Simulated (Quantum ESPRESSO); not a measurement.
# O K edge of the forms of NaHO

Can the O K edge tell the forms of NaHO apart?

Each spectrum comes from a core-hole supercell calculation (Quantum ESPRESSO XSpectra, LDA, full core hole (charged cell), supercells with 5.5 to 6.6 Å between holes, Lorentzian half width 0.4 eV up to 4 eV, rising linearly to 1.75 eV at 25 eV (folded afterwards from narrower runs)). Logs are left out.

### Step 1. The absorbers

| crystal | absorber's surroundings | own zero (eV) | rising edge (eV) | first and strongest maxima up to 24 eV above its own zero, eV (height) |
| --- | --- | --- | --- | --- |
| NaHO (R3m) | 1 H at 0.97 Å, 3 Na at 2.44 Å and 3 Na at 2.65 Å (7-fold, site symmetry 3m) | 525.8 | 526.5 | 1.6 eV (1.47), 2.9 eV (1.77), 4.0 eV (2.06) and 6.1 eV (1.62) |
| NaHO (Cmcm) | 1 H at 0.97 Å, 1 Na at 2.28 Å and 4 Na at 2.40 Å (distorted octahedral, site symmetry m2m) | 525.7 | 526.1 | 1.0 eV (1.43), 2.6 eV (1.15), 4.5 eV (1.64) and 6.4 eV (1.61) |

Volume per atom: 10.65 Å³ (R3m) and 10.26 Å³ (Cmcm).

The rising edge is the photon energy at which the scaled intensity first reaches 0.6 (total-energy differences plus the lowest empty eigenvalue of the charged cell, less 8.8 eV, the free-atom term for the hole's spin); it carries a common error. In the free atom LDA prices this hole about 4 eV below PBE, which is itself good to a few eV.

### Step 2. The spectra

Energy from 525.7 eV, the lowest zero; each curve has a mean of 1 over its first 20 eV:

```tsv
E (eV)	NaHO R3m	NaHO Cmcm
-2.00	0.07	0.08
-1.25	0.10	0.11
-0.50	0.15	0.19
0.25	0.33	0.53
1.00	0.88	1.40
1.75	1.35	0.70
2.50	1.39	1.11
3.25	1.62	1.09
4.00	2.06	1.39
4.75	1.29	1.61
5.50	1.34	1.44
6.25	1.58	1.60
7.00	1.05	1.35
7.75	0.74	1.05
8.50	0.69	0.75
9.25	0.81	0.62
10.00	0.97	0.65
10.75	0.92	0.81
11.50	0.77	0.84
12.25	0.75	0.90
13.00	0.76	1.05
13.75	0.74	1.12
14.50	0.76	1.00
15.25	0.81	0.88
16.00	0.88	0.81
16.75	0.94	0.80
17.50	0.97	0.83
18.25	0.92	0.86
19.00	0.81	0.86
19.75	0.68	0.83
20.50	0.59	0.79
21.25	0.55	0.75
22.00	0.54	0.70
22.75	0.53	0.65
23.50	0.53	0.59
24.25	0.52	0.53
25.00	0.52	0.49
25.75	0.52	0.47
26.50	0.52	0.45
27.25	0.51	0.43
28.00	0.51	0.42
28.75	0.52	0.42
29.50	0.53	0.43
30.25	0.52	0.43
31.00	0.51	0.44
31.75	0.52	0.45
```

### Step 3. Reading

After the best relative shift (up to 4 eV allowed) the shapes differ by 26 % r.m.s. (of the curve's own r.m.s. level). Between 0 and 20 eV on the axis shown, they part most near 1.6 eV, where NaHO (R3m) is higher by 0.7. The rising edges span 0.4 eV, lowest for NaHO (Cmcm). The computed edges of the forms differ. How much of a difference is left by the finite cells wasn't tested for these crystals. A K edge sees empty p states on the absorber.

 Lifetime broadening is put in by hand, and intensities beyond about 20 eV depend on it. Some cells keep the holes under 6.5 Å apart, so shapes are probably not fully converged. The structures are entries of the Materials Project (computed), used as given.

Measured cost of this study's runs, whether or not they are used above (LDA, NaHO), on shared hosts:

| program | run | atoms | k-mesh | cutoff | core hole | hardware | wall time |
| --- | --- | --- | --- | --- | --- | --- | --- |
| Quantum ESPRESSO's pw.x | SCF | 6 | 8×8×8 | 62 Ry | – | 4 MPI ranks of Arm Neoverse V1 | 55 s |
| Quantum ESPRESSO's pw.x | SCF | 24 | 3×3×3 | 62 Ry | – | 4 MPI ranks of Arm Neoverse V1 | 2.7 min |
| Quantum ESPRESSO's ld1.x | pseudopotential | 24 | – | – | FCH | 1 thread of Arm Neoverse V1 | 0.64 s |
| Quantum ESPRESSO's pw.x | SCF | 24 | 3×3×3 | 62 Ry | FCH | 4 MPI ranks of Arm Neoverse V1 | 2.2 min |
| Quantum ESPRESSO's xspectra.x | absorption spectrum | 24 | 4×4×4 | 62 Ry | FCH | 4 MPI ranks of Arm Neoverse V1 | 14 min |
| Quantum ESPRESSO's pw.x | SCF | 24 | 3×3×3 | 62 Ry | XCH | 4 MPI ranks of Arm Neoverse V1 | 2.1 min |
| Quantum ESPRESSO's pw.x | SCF | 3 | 9×9×9 | 62 Ry | – | 4 MPI ranks of Intel Xeon Platinum 8488C (Sapphire Rapids) | 6.4 s |
| Quantum ESPRESSO's pw.x | SCF | 18 | 4×4×4 | 62 Ry | – | 4 MPI ranks of Intel Xeon Platinum 8488C (Sapphire Rapids) | 1.7 min |
| Quantum ESPRESSO's ld1.x | pseudopotential | 18 | – | – | FCH | 1 thread of Intel Xeon Platinum 8488C (Sapphire Rapids) | 0.76 s |
| Quantum ESPRESSO's pw.x | SCF | 18 | 4×4×4 | 62 Ry | FCH | 4 MPI ranks of Intel Xeon Platinum 8488C (Sapphire Rapids) | 60 s |
| Quantum ESPRESSO's xspectra.x | absorption spectrum | 18 | 5×4×4 | 62 Ry | FCH | 4 MPI ranks of Intel Xeon Platinum 8488C (Sapphire Rapids) | 11 min |
| Quantum ESPRESSO's pw.x | SCF | 18 | 4×4×4 | 62 Ry | XCH | 4 MPI ranks of Intel Xeon Platinum 8488C (Sapphire Rapids) | 69 s |
| Quantum ESPRESSO's ld1.x | pseudopotential | 18 | – | – | HCH | 1 thread of Intel Xeon Platinum 8488C (Sapphire Rapids) | 0.78 s |

Each time is that of one step. Some steps read the files of earlier runs, which need not all be listed here.

[Logs are printed without paths, hosts, clocks, repeated set-up lines and the standing remarks that a program may print on its own settings, such as how far it seeks lower states.]

[Hosts, paths, dates, database ids (printed as entryN), source tags and the programs' standing remarks are cut or masked in the printed files.]

[This study's Quantum ESPRESSO runs used version 7.5.]
